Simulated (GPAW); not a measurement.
# P K-edge XANES of CaNi2P2 (I4/mmm)

What does one-electron theory with a core hole give for the P K edge of CaNi2P2 (I4/mmm)?

Method: X-ray absorption from dipole matrix elements to empty bands, plane-wave PAW LDA, in GPAW 26.7.0.

## 1. The structure

The structure is tetragonal, space group I4/mmm (No. 139). Conventional cell: a = 3.889 Å, b = 3.889 Å, c = 9.311 Å, α = 90.00°, β = 90.00°, γ = 90.00°. Ni has 4 P at 2.27 Å and 4 Ni at 2.75 Å and 4 Ca at 3.03 Å nearest. Ca has 10 P at 2.98 to 3.50 Å and 8 Ni at 3.03 Å nearest. Nearest to P lie 4 Ni at 2.27 Å and 1 P at 2.32 Å and 5 Ca at 2.98 to 3.50 Å. Farther neighbours are not listed.

## 2. Ground state of the crystal

The ground state comes first: it tells whether the system has a gap, which decides how the excited electron is treated.

scf.py

```python
import numpy as np
from ase import Atoms
from ase.parallel import parprint, paropen
from gpaw import GPAW, PW, FermiDirac, Mixer, MixerDif, setup_paths
from gpaw.test import gen
setup_paths.insert(0, '.')
gen('P', name='nch1s', xcname='LDA', corehole=(1, 0, 0), write_xml=True)
from gpaw.mpi import world
world.barrier()

atoms = Atoms('Ni2CaP2',
    cell=[[-1.94465983, 1.94465983, 4.65563127],
     [1.94465983, -1.94465983, 4.65563127],
     [1.94465983, 1.94465983, -4.65563127]],
    scaled_positions=[[0.25, 0.75, 0.5],
     [0.75, 0.25, 0.5],
     [0, 0, 0],
     [0.37561147, 0.37561147, 0],
     [0.62438853, 0.62438853, 0]],
    magmoms=[2.0, 2.0, 0.0, 0.0, 0.0],
    pbc=True)
atoms.calc = calc = GPAW(legacy_gpaw=True, mode=PW(430), xc='LDA', setups={3: 'nch1s'},
    kpts={'size': (9, 9, 9), 'gamma': True}, occupations=FermiDirac(0.05),
    charge=0, mixer=MixerDif(0.05, 8, 50), maxiter=150,
    convergence={'density': 0.0001}, txt='scf.txt')
energy = atoms.get_potential_energy() + calc.get_reference_energy()
ef = calc.get_fermi_level()
out = dict(energy=energy, fermi=ef, forces=atoms.get_forces().tolist(), magmoms=atoms.get_magnetic_moments().tolist())
parprint(f'all-electron energy {energy:.4f} eV, Fermi level {ef:.4f} eV')
ev = np.array([[calc.get_eigenvalues(k, s) for k in range(len(calc.get_ibz_k_points()))] for s in range(calc.get_number_of_spins())])
out['homo'], out['lumo'], out['counts'] = ev[ev < ef].max(), ev[ev > ef].min(), sorted(set((ev < ef).sum((0, 2)).tolist()))
out['filled'] = (ev[:, 0] < ef).sum(1).tolist()
import json
with paropen('out.json', 'w') as f:
    json.dump(out, f)
```

Started as:

```console
OMP_NUM_THREADS=1 mpirun -n 4 gpaw python scf.py
```

Numbers of over 12 decimals in the logs are rounded to 6 here.

Log:

```text
Input parameters:
  convergence: {density: 0.0001}
  kpts: {gamma: True,
         size: (9, 9, 9)}
  maxiter: 150
  mixer: {backend: pulay,
          beta: 0.05,
          method: difference,
          nmaxold: 8,
          weight: 50}
  mode: {ecut: 430.0,
         name: pw}
  occupations: {fixmagmom: False,
                name: fermi-dirac,
                width: 0.05}
  setups: {3: nch1s}

Initialize ...

[... PAW data sets ...]

Reference energy: -119612.816212  # eV

Spin-polarized calculation.
Initial magnetic moment: 4.000000

[... convergence settings ...]
Symmetries present (total): 8
  [... symmetry matrices ...]

729 k-points: 9 x 9 x 9 Monkhorst-Pack grid
75 k-points in the irreducible part of the Brillouin zone
       k-points in crystal coordinates                weights
   0:     0.00000000    0.00000000    0.00000000          1/729
   1:     0.11111111   -0.11111111    0.00000000          4/729
   2:     0.11111111   -0.11111111    0.11111111          4/729
   3:     0.11111111    0.00000000    0.00000000          8/729
   4:     0.11111111    0.11111111   -0.11111111          2/729
   5:     0.22222222   -0.22222222    0.00000000          4/729
   6:     0.22222222   -0.22222222    0.11111111          8/729
   7:     0.22222222   -0.22222222    0.22222222          4/729
   8:     0.22222222   -0.11111111    0.00000000         16/729
   9:     0.22222222   -0.11111111    0.11111111          8/729
          ...
  74:     0.44444444    0.44444444    0.44444444          8/729

Wave functions: Plane wave expansion
  Cutoff energy: 430.000 eV
  Number of coefficients (min, max): 1413, 1456
  Pulay-stress correction: 0.000000 eV/Ang^3 (de/decut=0.000000)
  Using FFTW library
  Wavefunction extrapolation:
    Improved wavefunction reuse through dual PAW basis

Occupation numbers: Fermi-Dirac:
  width: 0.0500  # eV

Eigensolver
   Davidson(niter=2)

Densities:
  Coarse grid: 27*27*27 grid
  Fine grid: 54*54*54 grid
  Total Charge: 0.000000

Density mixing:
  Method: difference
  Backend: pulay
  Linear mixing parameter: 0.05
  old densities: 8
  Width of damping distribution: 1.1
  Damping of long wavelength oscillations: 50

[... Hamiltonian set-up ...]
Number of atoms: 5
Number of atomic orbitals: 37
Number of bands in calculation: 37
Number of valence electrons: 52
Bands to converge: occupied

... initialized

Initializing position-dependent things.

Density initialized from atomic densities
Creating initial wave functions:
  37 bands from LCAO basis set

       P

       P Ni
            Ni

       Ca

Atomic positions and initial magnetic moments

Positions:
   0 Ni     1.944660    0.000000    2.327816    ( 0.0000,  0.0000,  2.0000)
   1 Ni     0.000000    1.944660    2.327816    ( 0.0000,  0.0000,  2.0000)
   2 Ca     0.000000    0.000000    0.000000    ( 0.0000,  0.0000,  0.0000)
   3 P     -0.000000    0.000000    3.497417    ( 0.0000,  0.0000,  0.0000)
   4 P      0.000000   -0.000000    5.813846    ( 0.0000,  0.0000,  0.0000)

Unit cell:
           periodic     x           y           z      points  spacing
  1. axis:    yes   -1.944660    1.944660    4.655631    27     0.1329
  2. axis:    yes    1.944660   -1.944660    4.655631    27     0.1329
  3. axis:    yes    1.944660    1.944660   -4.655631    27     0.1019

  Lengths:   5.407246   5.407246   5.407246
  Angles:  137.843868 137.843868  61.142206

Effective grid spacing dv^(1/3) = 0.1529

iter:   1   -35.045787                   +4.0069
iter:   2   -35.942161   -0.24  -1.42    +1.7405
iter:   3   -35.977675   -0.86  -1.48    +0.2597
iter:   4   -35.947736   -2.19  -1.62    +0.2301
iter:   5   -36.007226   -2.48  -1.71    +0.1287
iter:   6   -36.075768   -2.69  -2.12    +0.0205
iter:   7   -36.003920   -2.72  -1.98    +0.0062
iter:   8   -36.004420   -4.22  -2.59    +0.0025
iter:   9   -36.004140c  -3.23  -2.58    +0.0002
iter:  10   -36.000177c  -4.05  -2.62    +0.0003
iter:  11   -36.000528c  -5.15  -3.14    +0.0002
iter:  12   -36.000517c  -5.92  -3.10    +0.0001
iter:  13   -35.999832c  -4.70  -3.10    +0.0001
iter:  14   -35.999833c  -6.05  -3.80    +0.0000
iter:  15   -35.999827c  -6.82  -3.81    +0.0000
iter:  16   -35.999817c  -6.06  -3.90    +0.0000
iter:  17   -35.999816c  -6.99  -4.32c   +0.0000
iter:  18   -35.999816c  -7.70c -4.51c   +0.0000

Converged after 18 iterations.

Dipole moment: (-0.000000, 0.000000, 0.000000) |e|*Ang

Total magnetic moment: (0.000000, 0.000000, 0.000003)
Local magnetic moments:
   0 Ni ( 0.000000,  0.000000,  0.000001)
   1 Ni ( 0.000000,  0.000000,  0.000001)
   2 Ca ( 0.000000,  0.000000, -0.000000)
   3 P  ( 0.000000,  0.000000,  0.000000)
   4 P  ( 0.000000,  0.000000,  0.000000)

Energy contributions relative to reference atoms: (reference = -119612.816212)

Kinetic:        +27.171420
Potential:      -16.382489
External:        +0.000000
XC:             -46.161710
Entropy (-ST):   -0.018378
Local:           -0.617848
SIC:             +0.000000
--------------------------
Free energy:    -36.009005
Extrapolated:   -35.999816

Spin contamination: 0.000001 electrons
Showing only first 2 kpts
                      Up                     Down
 Kpt  Band  Eigenvalues  Occupancy  Eigenvalues  Occupancy
  0    24      7.91133    1.00000      7.91133    1.00000
  0    25      9.10787    0.00081      9.10787    0.00081
  0    26      9.30665    0.00002      9.30665    0.00002
  0    27      9.30665    0.00002      9.30665    0.00002

  1    24      8.10493    1.00000      8.10494    1.00000
  1    25      8.29793    0.99989      8.29793    0.99989
  1    26      8.88191    0.06924      8.88191    0.06924
  1    27     10.55301    0.00000     10.55301    0.00000

Fermi level: 8.75199

No gap
No difference between direct/indirect transitions

Forces in eV/Ang:
  0 Ni   -0.00000   -0.00000    0.00000
  1 Ni   -0.00000   -0.00000    0.00000
  2 Ca    0.00000    0.00000   -0.00000
  3 P     0.00000    0.00000   -0.23280
  4 P     0.00000    0.00000    0.23280
Scalar-relativistic atomic LDA calculation for P (Phosphorus, Z=15)
Core hole in 1s state (1s occupation: 2.0)
450 radial gridpoints.
|------------------------------------------------|
|------------------------------------------------|
[... the atom generator's iteration count ...]

Energy contributions:
-------------------------
Kinetic:     +341.479749
XC:           -21.839194
Potential:   -660.402537
-------------------------
Total:       -340.761981

state      eigenvalue         ekin         rmax
-----------------------------------------------
1s^2.0 :   -76.281580   106.327718        0.068
2s^2.0 :    -6.362337    15.621703        0.420
2p^6.0 :    -4.575935    14.804944        0.354
3s^2.0 :    -0.515028     2.181743        1.565
3p^3.0 :    -0.205646     1.462587        1.827
-----------------------------------------------
(units: Bohr and Hartree)

Generating PAW setup
Kinetic energy of the core from tauc = 333.550059
Cutoffs:
rc(s)=1.800
rc(p)=1.800
rc(d)=1.800
rc(vbar)=1.620
rc(comp)=1.800
rc(nct)=1.800

Kinetic energy of the core states: 332.728503
Charge: 0.0
Core electrons: 10.0
Valence electrons: 5.0
Pseudo-core charge: 0.181656
Shape function alpha=3.086
Pseudo-electron charge 5.454854
state    eigenvalue         norm
--------------------------------
3s(2) :    -0.515028     1.126397
*s    :     0.484972
3p(3) :    -0.205646     1.006802
*p    :     0.794354
*d    :     0.000000
--------------------------------

Diagonalizing with gridspacing h=0.050

state   all-electron     PAW
-------------------------------
3s:      -0.515028    -0.515337
3p:      -0.205646    -0.205904
*d:                    0.038554
*f:                    0.072541
-------------------------------
all-electron energy -119648.8160 eV, Fermi level 8.7520 eV
```

The job ended after 1.7 min (4 MPI ranks of Arm Neoverse V1, shared host; peak memory 0.34 GiB).

The mesh shows no gap, so the system is treated as a metal and the core electron is put at the Fermi level (neutral cell).

## 3. Reference energy of the supercell

The photon energy needs a difference of total energies, so the cell and mesh of the coming hole run are first run without a hole.

Changes to scf.py since step 2:

```diff
@@ -10,15 +10,35 @@
 
-atoms = Atoms('Ni2CaP2',
-    cell=[[-1.94465983, 1.94465983, 4.65563127],
-     [1.94465983, -1.94465983, 4.65563127],
-     [1.94465983, 1.94465983, -4.65563127]],
-    scaled_positions=[[0.25, 0.75, 0.5],
+atoms = Atoms('Ni10Ca5P10',
+    cell=[[-1.94465983, -5.8339795, -4.65563127],
+     [1.94465983, 5.8339795, -4.65563127],
+     [5.8339795, -1.94465983, 4.65563127]],
+    scaled_positions=[[0.85, 0.95, 0.3],
+     [0.65, 0.55, 0.7],
+     [0.25, 0.75, 0.5],
+     [0.45, 0.15, 0.1],
+     [0.05, 0.35, 0.9],
+     [0.55, 0.85, 0.9],
+     [0.35, 0.45, 0.3],
+     [0.95, 0.65, 0.1],
+     [0.15, 0.05, 0.7],
      [0.75, 0.25, 0.5],
      [0, 0, 0],
+     [0.8, 0.6, 0.4],
+     [0.4, 0.8, 0.2],
+     [0.6, 0.2, 0.8],
+     [0.2, 0.4, 0.6],
+     [0.62438853, 0.62438853, 0],
+     [0.42438853, 0.22438853, 0.4],
+     [0.02438853, 0.42438853, 0.2],
+     [0.22438853, 0.82438853, 0.8],
+     [0.82438853, 0.02438853, 0.6],
      [0.37561147, 0.37561147, 0],
-     [0.62438853, 0.62438853, 0]],
-    magmoms=[2.0, 2.0, 0.0, 0.0, 0.0],
+     [0.17561147, 0.97561147, 0.4],
+     [0.77561147, 0.17561147, 0.2],
+     [0.97561147, 0.57561147, 0.8],
+     [0.57561147, 0.77561147, 0.6]],
+    magmoms=[2.0, 2.0, 2.0, 2.0, 2.0, 2.0, 2.0, 2.0, 2.0, 2.0, 0.0, 0.0, 0.0, 0.0, 0.0, 0.0, 0.0, 0.0, 0.0, 0.0, 0.0, 0.0, 0.0, 0.0, 0.0],
     pbc=True)
-atoms.calc = calc = GPAW(legacy_gpaw=True, mode=PW(430), xc='LDA', setups={3: 'nch1s'},
-    kpts={'size': (9, 9, 9), 'gamma': True}, occupations=FermiDirac(0.05),
+atoms.calc = calc = GPAW(legacy_gpaw=True, mode=PW(430), xc='LDA', setups={15: 'nch1s'},
+    kpts={'size': (3, 3, 3), 'gamma': True}, occupations=FermiDirac(0.1),
     charge=0, mixer=MixerDif(0.05, 8, 50), maxiter=150,
```

Log:

```text
Input parameters:
  convergence: {density: 0.0001}
  kpts: {gamma: True,
         size: (3, 3, 3)}
  maxiter: 150
  mixer: {backend: pulay,
          beta: 0.05,
          method: difference,
          nmaxold: 8,
          weight: 50}
  mode: {ecut: 430.0,
         name: pw}
  occupations: {fixmagmom: False,
                name: fermi-dirac,
                width: 0.1}
  setups: {15: nch1s}

Initialize ...

[...]
3s(2) :    -0.515028     1.126397
*s    :     0.484972
3p(3) :    -0.205646     1.006802
*p    :     0.794354
*d    :     0.000000
--------------------------------

Diagonalizing with gridspacing h=0.050

state   all-electron     PAW
-------------------------------
3s:      -0.515028    -0.515337
3p:      -0.205646    -0.205904
*d:                    0.038554
*f:                    0.072541
-------------------------------
all-electron energy -598244.0730 eV, Fermi level 8.7782 eV
[key lines of the parts left out:]
Converged after 17 iterations.
Dipole moment: (0.000000, -0.000000, 0.000000) |e|*Ang
Free energy:   -180.183899
Fermi level: 8.77819
```

The job ended after 3.8 min (4 MPI ranks; peak memory 0.54 GiB; 15 min of CPU time).

Reference energy: -598244.073 eV with the cores included.

(Continued in part 2 of 3.)

[Banner, clock and machine lines of the logs are left out without a mark of their own.]

[Logs are printed without paths, hosts, clocks, repeated set-up lines and the standing remarks that a program may print on its own settings, such as how far it seeks lower states.]

[Hosts, paths, dates, database ids (printed as entryN), source tags and the programs' standing remarks are cut or masked in the printed files.]

[Lists of maxima count a maximum above −3 eV only where it reaches 4 % of the highest in the window and stands out from its surroundings by 2 % of it (1.5 % where it reaches 55 %); shoulders and weaker maxima are passed over, and of the rest the first, up to two pre-edge ones and the few strongest are named.]
